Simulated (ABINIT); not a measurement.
# RbBr (Pm-3m): G0W0 in ABINIT against the screening cutoff in the self-energy, part 2 of 2

How does the gap of RbBr (Pm-3m) converge in the screening cutoff in the self-energy?

ABINIT 10.8.3; LDA and many-body steps on it, plane waves. Known limits of the many-body steps: not at the basis limit; no spin-orbit coupling; coarse k mesh.

So far. Step 2 (Screening, 4×4×4 mesh, 122 bands, screening to 176.9 eV): Local fields lower ε∞ by 16 %. On a Γ-centred mesh this coarse the value itself is usually too large, while a short band sum pulls it down. Step 5 (2.3 Ha): The gap on the mesh goes from 3.67 eV to 6.12 eV, a correction of +2.45 eV.

### Step 6. 3.2 Ha

Level of this step: G0W0 on LDA, plane waves, norm-conserving pseudopotentials (ABINIT).

File run.abi:

```
acell 3*1.0 Angstrom
rprim 
  4.126077300000 0.000000000000 0.000000000000
  0.000000000000 4.126077300000 0.000000000000
  0.000000000000 0.000000000000 4.126077300000
ntypat 2
znucl 37 35
natom 2
typat 1 2
xred 
  0.000000000000 0.000000000000 0.000000000000
  0.500000000000 0.500000000000 0.500000000000
pp_dirpath "pseudos"
pseudos "Rb.upf, Br.upf"
ecut 18
ngkpt 4 4 4
nshiftk 1
shiftk 0 0 0
kptopt 1
chksymbreak 0
istwfk *1
occopt 1
irdwfk 1
optdriver 4
nband 122
gwcalctyp 0
ecutsigx 18
symsigma 1
nkptgw 2
kptgw 
  0.5000000000 0.5000000000 0.0000000000
  0.0000000000 0.0000000000 0.0000000000
bdgw 
  6 10
  6 11
ecuteps 3.2
irdscr 1
ppmodel 1
indata_prefix "in"
outdata_prefix "out"
tmpdata_prefix "tmp"
```

Launch:

```
$ OMP_NUM_THREADS=1 mpirun -n 4 abinit run.abi > log
```

The program printed:

```text
.Version 10.8.3 of ABINIT. v10.8.2 released Aug 2026.

 Symmetries : space group Pm -3 m (#221); Bravais cP (primitive cubic)
[... echo of the input left out ...]
== DATASET  1 ==================================================================
-   mpi_nproc: 4, omp_nthreads: 1 (-1 if OMP is not activated)

--- !DatasetInfo
iteration_state: {dtset: 1, }
dimensions: {natom: 2, nkpt: 10, mband: 122, nsppol: 1, nspinor: 1, nspden: 1, mpw: 1750, }
cutoff_energies: {ecut:  18.0, pawecutdg:  -1.0, }
[...]
Band     E0 <VxcDFT>   SigX SigC(E0)      Z dSigC/dE  Sig(E)    E-E0       E
[...]
10   5.256  -7.801  -3.306  -3.098   0.855  -0.170  -6.607   1.194   6.450
       11   5.256  -7.801  -3.306  -3.098   0.855  -0.170  -6.607   1.194   6.450

== END DATASET(S) ==============================================================
================================================================================

 -outvars: echo values of variables after computation  --------
           etotal      0.0000000000E+00
            nband         122
             nkpt          10
          spgroup         221
 [... the other variables as echoed above ...]

 Calculation completed.
```

Run time: 5.4 s. Hardware: 4 MPI ranks of Arm Neoverse V2, shared host; peak memory 0.48 GiB; 21 s of CPU time.

This step gave:

```yaml
g0w0_gap_on_the_points_computed: 6.196 eV
starting_gap_on_the_mesh: 3.673 eV
k_of_the_valence_top: 0.5, 0.5, 0
k_of_the_conduction_bottom: 0, 0, 0
least_direct_g0w0_gap_on_the_computed_points: 6.368 eV
```

Against the run before, the gap moves by +0.072 eV.

### Step 7. 4.9 Ha

run.abi: that of step 6 with these lines changed.

```diff
@@ -35,3 +35,3 @@
   6 11
-ecuteps 3.2
+ecuteps 4.9
 irdscr 1
```

The program printed:

```text
.Version 10.8.3 of ABINIT. v10.8.2 released Aug 2026.

 Symmetries : space group Pm -3 m (#221); Bravais cP (primitive cubic)
[... echo of the input left out ...]
== DATASET  1 ==================================================================
-   mpi_nproc: 4, omp_nthreads: 1 (-1 if OMP is not activated)

--- !DatasetInfo
iteration_state: {dtset: 1, }
dimensions: {natom: 2, nkpt: 10, mband: 122, nsppol: 1, nspinor: 1, nspden: 1, mpw: 1750, }
cutoff_energies: {ecut:  18.0, pawecutdg:  -1.0, }
[...]
Band     E0 <VxcDFT>   SigX SigC(E0)      Z dSigC/dE  Sig(E)    E-E0       E
[...]
10   5.256  -7.801  -3.306  -3.089   0.855  -0.170  -6.599   1.201   6.458
       11   5.256  -7.801  -3.306  -3.089   0.855  -0.170  -6.599   1.201   6.458

== END DATASET(S) ==============================================================
================================================================================

 -outvars: echo values of variables after computation  --------
           etotal      0.0000000000E+00
            nband         122
             nkpt          10
          spgroup         221
 [... the other variables as echoed above ...]

 Calculation completed.
```

It took 14 s on 4 MPI ranks; peak memory 0.74 GiB; 54 s of CPU time.

Numbers from this step:

| Item | Value |
| --- | --- |
| G0W0 gap on the points computed | 6.269 eV |
| starting gap on the mesh | 3.673 eV |
| k of the valence top | 0.5, 0.5, 0 |
| k of the conduction bottom | 0, 0, 0 |
| least direct G0W0 gap on the computed points | 6.438 eV |

Against the run before, the gap moves by +0.073 eV.

### Step 8. 6.5 Ha

run.abi: that of step 7 with these lines changed.

```diff
@@ -35,3 +35,3 @@
   6 11
-ecuteps 4.9
+ecuteps 6.5
 irdscr 1
```

The program printed:

```text
.Version 10.8.3 of ABINIT. v10.8.2 released Aug 2026.

 Symmetries : space group Pm -3 m (#221); Bravais cP (primitive cubic)
[... echo of the input left out ...]
== DATASET  1 ==================================================================
-   mpi_nproc: 4, omp_nthreads: 1 (-1 if OMP is not activated)

--- !DatasetInfo
iteration_state: {dtset: 1, }
dimensions: {natom: 2, nkpt: 10, mband: 122, nsppol: 1, nspinor: 1, nspden: 1, mpw: 1750, }
cutoff_energies: {ecut:  18.0, pawecutdg:  -1.0, }
[...]
Band     E0 <VxcDFT>   SigX SigC(E0)      Z dSigC/dE  Sig(E)    E-E0       E
[...]
10   5.256  -7.801  -3.306  -3.087   0.854  -0.170  -6.598   1.203   6.459
       11   5.256  -7.801  -3.306  -3.087   0.854  -0.170  -6.598   1.203   6.459

== END DATASET(S) ==============================================================
================================================================================

 -outvars: echo values of variables after computation  --------
           etotal      0.0000000000E+00
            nband         122
             nkpt          10
          spgroup         221
 [... the other variables as echoed above ...]

 Calculation completed.
```

Elapsed: 29 s, on 4 MPI ranks; peak memory 0.96 GiB.

This step gave:

```yaml
g0w0_gap_on_the_points_computed: 6.28 eV
starting_gap_on_the_mesh: 3.673 eV
k_of_the_valence_top: 0.5, 0.5, 0
k_of_the_conduction_bottom: 0, 0, 0
least_direct_g0w0_gap_on_the_computed_points: 6.449 eV
```

Against the run before, the gap moves by +0.011 eV.

### Step 9. Side by side

Times are wall times on 4 MPI ranks of Arm Neoverse V2, shared host, good to a factor of about two. A run's time includes the screening step that it read.

```
   run   mesh  bands  screening cutoff (eV)  DFT gap (eV)  gap on the mesh (eV)  direct (eV)  ε∞ used  time
0.7 Ha  4×4×4    122                     19         3.673                 6.109        6.291     2.87  37 s
1.3 Ha  4×4×4    122                   35.4         3.673                 6.003        6.188     2.87  37 s
2.3 Ha  4×4×4    122                   62.6         3.673                 6.124        6.300     2.87  38 s
3.2 Ha  4×4×4    122                   87.1         3.673                 6.196        6.368     2.87  40 s
4.9 Ha  4×4×4    122                  133.3         3.673                 6.269        6.438     2.87  48 s
6.5 Ha  4×4×4    122                  176.9         3.673                 6.280        6.449     2.87  64 s
```

### Step 10. Results

```yaml
0p7_ha: 6.109 eV
1p3_ha: 6.003 eV
2p3_ha: 6.124 eV
3p2_ha: 6.196 eV
4p9_ha: 6.269 eV
6p5_ha: 6.280 eV
known_limits: not at the basis limit; no spin-orbit coupling; coarse k mesh
```

**Reading.** The setting moved: screening cutoff in the self-energy. From 0.7 Ha to 6.5 Ha the gap moves by +0.17 eV, not steadily: it passes through 6.00 eV. The last step still moves it by +0.011 eV. Bands and screening cutoff are coupled, so a series along one setting does not show full convergence. Bands and cutoff are finite, so the gap is not at the basis limit. The miss can reach some tenths of an eV and take either sign; the mesh is an error of its own. In the G0W0 runs levels were corrected at 2 k points alone, so a gap called «on the mesh» is the least over those, and an edge elsewhere would be missed. The 4×4×4 mesh is coarse for this cell, which bears on the long-range parts of exchange and screening. The many-body steps are scalar-relativistic: spin-orbit coupling is not in them.

[Paths, hosts, dates, memory and timing lines, banners, echoed tables and standing remarks are left out of the program output.]

[Logs are printed without paths, hosts, clocks, repeated set-up lines and the standing remarks that a program may print on its own settings, such as how far it seeks lower states.]

[Runs of the session that timed out or met a known fault of the program may be left out.]

[Hosts, paths, dates, database ids (printed as entryN), source tags and the programs' standing remarks are cut or masked in the printed files.]

[G0W0 gaps are taken among the corrected bands and points alone; a level outside them can change the order at an edge.]

[Where the unnamed code stands beside ABINIT at settings called matched, ABINIT's density can come from a denser mesh and the files from another edition; pairs whose starting gaps differed by over 0.03 eV were left out, so agreement reads better than it is.]
